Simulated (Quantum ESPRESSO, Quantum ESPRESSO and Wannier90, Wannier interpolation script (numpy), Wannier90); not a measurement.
# Zr: spin Hall conductivity from Wannier functions

How well does Zr turn a charge current into a spin current?

Program: Quantum ESPRESSO and Wannier90. Level of theory: PBE, plane waves, spinors with spin–orbit coupling; Wannier interpolation. Results are calculated unless marked as measured.

This is a report of a sequence of runs, with most program output left out.

### Step 1. The structure

It takes space group P6_3/mmc (No. 194, hexagonal). Conventional cell: a = 3.232 Å, b = 3.232 Å, c = 5.147 Å, α = 90.00°, β = 90.00°, γ = 120.00°. Nearest to Zr lie 12 Zr at 3.18 to 3.23 Å.

The cell is taken from the Crystallography Open Database. 

### Step 2. The state with spin–orbit coupling

A spin Hall current needs spin–orbit coupling here, so the states are spinors from the start. The run fixes the density and the energy scale for the windows of the Wannier step.

Contents of scf.in:

```
&control
  calculation = 'scf', prefix = 'w', outdir = './tmp', pseudo_dir = './pseudo'
/
&system
  ibrav = 0, nat = 2, ntyp = 1
  ecutwfc = 56
  occupations = 'smearing', smearing = 'fd', degauss = 0.003675
  nbnd = 55
  noncolin = .true., lspinorb = .true.
/
&electrons
  conv_thr = 1e-09, mixing_beta = 0.4, mixing_mode = 'plain', electron_maxstep = 100
/
CELL_PARAMETERS angstrom
 3.23200000 0.00000000 0.00000000
 -1.61600000 2.79899410 0.00000000
 0.00000000 0.00000000 5.14700000
ATOMIC_SPECIES
 Zr 1.0 Zr.upf
ATOMIC_POSITIONS crystal
 Zr 0.33333333 0.66666667 0.25000000
 Zr 0.66666667 0.33333333 0.75000000
K_POINTS automatic
 8 8 4 0 0 0
```

The run is started by

```bash
$ OMP_NUM_THREADS=1 mpirun -n 4 pw.x -nk 4 -in scf.in > scf.out
```

Elapsed: 21 s, on 4 MPI ranks of Intel Xeon Platinum 8488C (Sapphire Rapids), shared host.

This step gave:

| Property | Result |
| --- | --- |
| Fermi energy | 14.16 eV |

The run, held to time reversal, converged; its Fermi energy lies at 14.16 eV on this program's zero.

### Step 3. States along a path

A path that lies mostly off the mesh serves as the test of the interpolation.

Contents of bands.in:

```
&control
  calculation = 'bands', prefix = 'w', outdir = './tmp', pseudo_dir = './pseudo', verbosity = 'low'
/
&system
  ibrav = 0, nat = 2, ntyp = 1
  ecutwfc = 56
  occupations = 'smearing', smearing = 'fd', degauss = 0.003675
  nbnd = 55
  noncolin = .true., lspinorb = .true.
/
&electrons
  conv_thr = 1e-09, mixing_beta = 0.4, mixing_mode = 'plain', electron_maxstep = 100, diago_full_acc = .true.
/
CELL_PARAMETERS angstrom
 3.23200000 0.00000000 0.00000000
 -1.61600000 2.79899410 0.00000000
 0.00000000 0.00000000 5.14700000
ATOMIC_SPECIES
 Zr 1.0 Zr.upf
ATOMIC_POSITIONS crystal
 Zr 0.33333333 0.66666667 0.25000000
 Zr 0.66666667 0.33333333 0.75000000
K_POINTS crystal_b
6
 0.00000000 0.00000000 0.00000000 10
 0.50000000 -0.00000000 0.00000000 10
 0.33333333 0.33333333 0.00000000 10
 0.00000000 0.00000000 0.00000000 10
 0.00000000 0.00000000 0.50000000 10
 0.50000000 -0.00000000 0.50000000 10
```

The run is started by

```bash
$ OMP_NUM_THREADS=1 mpirun -n 4 pw.x -nk 4 -in bands.in > bands.out
```

Wall time 26 s (4 MPI ranks).

### Step 4. States on the Wannier mesh

This interface needs every point of a uniform mesh, without symmetry, and many empty states for the outer window.

Contents of nscf.in:

```
&control
  calculation = 'nscf', prefix = 'w', outdir = './tmp', pseudo_dir = './pseudo', verbosity = 'low'
/
&system
  ibrav = 0, nat = 2, ntyp = 1
  ecutwfc = 56
  occupations = 'smearing', smearing = 'fd', degauss = 0.003675
  nbnd = 90
  noncolin = .true., lspinorb = .true.
  nosym = .true., noinv = .true.
/
&electrons
  conv_thr = 1e-09, mixing_beta = 0.4, mixing_mode = 'plain', electron_maxstep = 100, diago_full_acc = .true.
/
CELL_PARAMETERS angstrom
 3.23200000 0.00000000 0.00000000
 -1.61600000 2.79899410 0.00000000
 0.00000000 0.00000000 5.14700000
ATOMIC_SPECIES
 Zr 1.0 Zr.upf
ATOMIC_POSITIONS crystal
 Zr 0.33333333 0.66666667 0.25000000
 Zr 0.66666667 0.33333333 0.75000000
K_POINTS crystal
75
 0.0000000000 0.0000000000 0.0000000000 0.01333333
 0.0000000000 0.0000000000 0.3333333333 0.01333333
 0.0000000000 0.0000000000 0.6666666667 0.01333333
 ... (the rest of the uniform mesh)
```

The run is started by

```bash
$ OMP_NUM_THREADS=1 mpirun -n 4 pw.x -nk 4 -in nscf.in > nscf.out
```

Run time: 72 s. Hardware: 4 MPI ranks; 4.8 min of CPU time.

### Step 5. Overlaps, projections and spin matrices

Overlaps between neighbouring points give spreads and the position operator; the spin matrices serve the spin current.

Contents of pw2wan.in:

```
&inputpp
  outdir = './tmp', prefix = 'w', seedname = 'w'
  write_mmn = .true., write_amn = .true., write_spn = .true., spn_formatted = .true.
/
```

The run is started by

```bash
$ OMP_NUM_THREADS=1 mpirun -n 4 pw2wannier90.x -in pw2wan.in > pw2wannier90.out
```

It took 21 s on 4 MPI ranks; 84 s of CPU time.

### Step 6. Subspace and localisation

Wannier90 first disentangles the subspace, then fixes the gauge.

Contents of w.win:

```
num_wann = 36
num_bands = 74
exclude_bands = 1-16
dis_win_max = 47.29
dis_froz_max = 17.16
dis_num_iter = 200
dis_conv_tol = 1e-7
dis_mix_ratio = 0.8
num_iter = 200
conv_tol = 1e-6
conv_window = 4
num_print_cycles = 50
guiding_centres = true
spinors = true
spn_formatted = true
write_u_matrices = true
begin projections
f=0.333333,0.666667,0.250000:s;p;d
f=0.666667,0.333333,0.750000:s;p;d
end projections
begin unit_cell_cart
ang
 3.23200000 0.00000000 0.00000000
 -1.61600000 2.79899410 0.00000000
 0.00000000 0.00000000 5.14700000
end unit_cell_cart
begin atoms_frac
Zr 0.33333333 0.66666667 0.25000000
Zr 0.66666667 0.33333333 0.75000000
end atoms_frac
mp_grid = 5 5 3
begin kpoints
 0.0000000000 0.0000000000 0.0000000000
 0.0000000000 0.0000000000 0.3333333333
 0.0000000000 0.0000000000 0.6666666667
 ... (the rest of the uniform mesh)
end kpoints
```

The run is started by

```bash
$ OMP_NUM_THREADS=1 mpirun -n 4 wannier90.x w > wannier90.out
```

This step gave:

- gauge-invariant spread: 41.68 Å²
- diagonal spread: 0.04234 Å²
- off-diagonal spread: 12.12 Å²
- total spread: 53.84 Å²

### Step 7. Check of the interpolation

Before any sum the model is held against the path.

Contents of w.win:

```
(the same file with)
geninterp = true
```

The run is started by

```bash
$ OMP_NUM_THREADS=1 postw90.x w > geninterp.out
```

Wannier model against the run's bands. Electronic bands along the path, in eV, zero at the Fermi level; # counts the bands kept:

```csv
point,#5,#6,#7,#8,#9,#10,#11,#12
Γ,0.77,0.77,0.87,0.87,0.97,0.97,1.13,1.13
halfway,-0.95,-0.95,-0.59,-0.59,0.65,0.66,1.13,1.14
M,-2.17,-2.16,-0.29,-0.28,0.48,0.48,0.74,0.74
halfway,-2.05,-2.05,-0.64,-0.64,0.25,0.25,0.59,0.59
K,-1.36,-1.36,-1.18,-1.18,0.19,0.19,0.23,0.23
halfway,-1.19,-1.19,-1.04,-1.04,0.50,0.51,0.63,0.63
Γ,0.77,0.77,0.87,0.87,0.97,0.97,1.13,1.13
halfway,0.36,0.36,0.59,0.59,0.61,0.61,0.69,0.70
A,0.00,0.00,0.04,0.04,0.68,0.68,0.68,0.69
halfway,-0.78,-0.78,-0.77,-0.77,0.40,0.40,0.41,0.42
L,-1.11,-1.10,-1.10,-1.10,1.58,1.59,1.59,1.59
```

The same for DFT:

```csv
point,#5,#6,#7,#8,#9,#10,#11,#12
Γ,0.77,0.77,0.87,0.87,0.97,0.97,1.13,1.13
M,-2.18,-2.18,-0.26,-0.26,0.49,0.49,0.74,0.74
K,-1.36,-1.36,-1.18,-1.18,0.21,0.21,0.24,0.24
Γ,0.77,0.77,0.87,0.87,0.97,0.97,1.13,1.13
A,0.00,0.00,0.00,0.00,0.69,0.69,0.69,0.69
L,-1.09,-1.09,-1.09,-1.09,1.58,1.58,1.58,1.58
```

This step gave:

| Quantity | Value |
| --- | --- |
| miss along the path near the Fermi energy, r.m.s. | 0.0089 eV |
| miss along the path near the Fermi energy, largest | 0.038 eV |

### Step 8. Berry-phase sums

Now the model is summed over the zone. Several meshes show the convergence; the finer ones use the symmetry of the state to skip equivalent points.

A script takes Wannier90's subspace and gauge as they are, with no iterations of its own, and reads the exact spin matrices. Pairs of states closer than 0.02 eV are damped in the spin and orbital sums (the key broadening serves the optics alone). Meshes are rounded to multiples of the Wannier mesh, and the results are averaged over the point group, which imposes its zeros and equalities. The key l_leaves_out drops the listed p shells from the orbital operator. 

Contents of berry.in:

```
seed = w
model = wannier90
reduce_mesh = true
fermi_energy = 14.16355
temperature = 300
threads = 4
electrons = 8
meshes = 25 25 15  60 60 36  85 85 51
outer_window = 8.28 47.29
frozen_window = 8.28 17.16
l_leaves_out = 2 5  # p shells of the metals
broadening = 0.1
```

The run is started by

```bash
$ python berry.py berry.in
```

It took 45 s on 4 threads; peak memory 0.41 GiB.

Counting electrons on the dense mesh moves the Fermi energy by -24 meV from the typed one; the mesh and smearing of the self-consistent run and the miss of the model all enter. All sums of the script use the moved value.

The model follows the run's bands within 1.5 eV of the Fermi energy to 8.9 meV r.m.s. and 38 meV at worst, inside the 50 and 400 meV that were set as limits.

On the meshes from coarse to fine the spin Hall component z:xy at 300 K reads -252, -255 and -262 (hbar/e) S/cm. The last step changes it by about 3 %, so at the Fermi energy the sum has settled for this model.

T = 300 K, mesh [85, 85, 51]. Table of spin Hall conductivity by shift of the Fermi energy, zero at the neutral filling; values in (hbar/e) S/cm:

```csv
shift of the Fermi energy (eV),z:xy,x:yz,y:zx
-1.50,229,266,278
-1.40,245,194,211
-1.35,336,183,198
-1.25,286,225,230
-1.20,264,326,328
-1.10,281,332,333
-1.00,210,119,115
-0.95,207,83.9,78
-0.85,216,51.3,42.7
-0.75,218,30.8,24.3
-0.70,186,14.3,18.7
-0.60,23.5,5.2,12.2
-0.55,-23.3,9.7,12.5
-0.45,-60.7,34.9,37.5
-0.35,-84.3,130,134
-0.30,-82.7,99.7,102
-0.20,-104,15,16
-0.10,-284,-5.7,-4.4
-0.05,-340,-16.7,-8.3
0.00,-262,-34.7,-10.1
0.05,-160,-51.8,-10.7
0.10,-44.5,-66.4,-5.1
0.20,320,-94.7,10
0.30,162,-120,-66.2
0.35,60.1,-136,-104
0.45,-35.7,-188,-182
0.55,-169,-222,-230
0.60,-300,-279,-295
0.70,-564,-448,-476
0.75,-608,-516,-545
0.85,-494,-611,-641
0.95,-286,-482,-500
1.00,-236,-371,-391
1.10,-219,-447,-497
1.20,-78.5,-325,-381
1.25,-112,-312,-370
1.35,-254,-252,-359
1.40,-277,-224,-345
1.50,-327,-274,-350
```

### Step 9. Spin Hall conductivity by postw90

postw90 gives one component by its own formula, as a check of size and sign.

Contents of w.win:

```
(the same file with)
berry = true
berry_task = shc
shc_method = qiao
berry_kmesh = 20 20 12
shc_alpha = 1
shc_beta = 2
shc_gamma = 3
kubo_adpt_smr = false
kubo_smr_fixed_en_width = 0.1
fermi_energy_min = 13.1636
fermi_energy_max = 15.1636
fermi_energy_step = 0.1
```

The run is started by

```bash
$ OMP_NUM_THREADS=1 mpirun -n 4 postw90.x w > shc.out
```

T = 0 K, mesh [20, 20, 12]. Table of spin Hall conductivity, z:xy by shift of the Fermi energy, zero at the Fermi energy typed for the model:

```csv
shift of the Fermi energy (eV),"spin Hall conductivity, z:xy ((hbar/e) S/cm)"
-1.000,33.8
-0.900,47.7
-0.800,74.8
-0.700,70.3
-0.600,-2.5
-0.500,-12.5
-0.400,-39.8
-0.300,-63.4
-0.200,-59.1
-0.100,-242
0.000,-218
0.100,-54.8
0.200,308
0.300,42.3
0.400,-19.8
0.500,-83.3
0.600,-330
0.700,-437
0.800,-448
0.900,-231
1.000,-274
```

The scan is centred on the Fermi energy typed for the model. At zero temperature and on this coarse mesh it is a rough check: at zero shift it gives -218, and the dense sum at 300 K gave -262 for this component, at a Fermi energy moved by -24 meV. The two also damp close pairs of states differently (0.1 and 0.02 eV), which matters where spin–orbit splittings are that small.

### Step 10. By hand

The volume an atom is 23.28 Å³, and its cube root, d = 2.86 Å, serves as a length scale. One conductance quantum over that length gives (e²/h)/d = 3.874×10⁻⁵ S / 2.86×10⁻⁸ cm = 1355 S/cm. The computed -262 (ħ/e) × S/cm is -0.19 of that. For a sample with a resistivity of 50 μΩ cm (σ = 2×10⁴ S/cm, a value assumed for the example) the spin Hall angle, θ = (2e/ħ) σ_s/σ, would be 2 × -262/20000 = -2.6 %; authors who leave out the factor 2 quote half of that.

### Step 11. What came out

```yaml
spin_hall_conductivity_z_xy_spin_current_field_at_300_k: -262 (hbar/e) S/cm
wannier_functions: 36, miss along the path 8.9 meV r.m.s. near the Fermi energy
```

In words: The spin Hall conductivity z:xy is -262 (hbar/e) S/cm. Within ±1.0 eV this spin Hall component is largest in size, about -608, with the Fermi energy shifted by 0.75 eV, and it changes sign in that range; away from zero shift the mesh wasn't checked. Along the transition series the intrinsic spin Hall conductivity tends to be negative up to about seven s and d electrons an atom and positive beyond, following the sign of L·S. This crystal has 4, and its sign follows the trend. Only the intrinsic part is computed; wherever there are carriers, scattering adds side-jump and skew parts of either sign.

[Logs and program files are shortened in this print: banners, set-up blocks, solver, clock and traceback lines can be left out without a mark of their own.]

[Logs are printed without paths, hosts, clocks, repeated set-up lines and the standing remarks that a program may print on its own settings, such as how far it seeks lower states.]

[Hosts, paths, dates, database ids (printed as entryN), source tags and the programs' standing remarks are cut or masked in the printed files.]

[Where a cell is said to come from a database of computed structures, the database is the Materials Project.]

[Lattice constants of own cells that a recipe calls measured were typed without a cited source.]

[This study's Quantum ESPRESSO runs used version 7.5.]
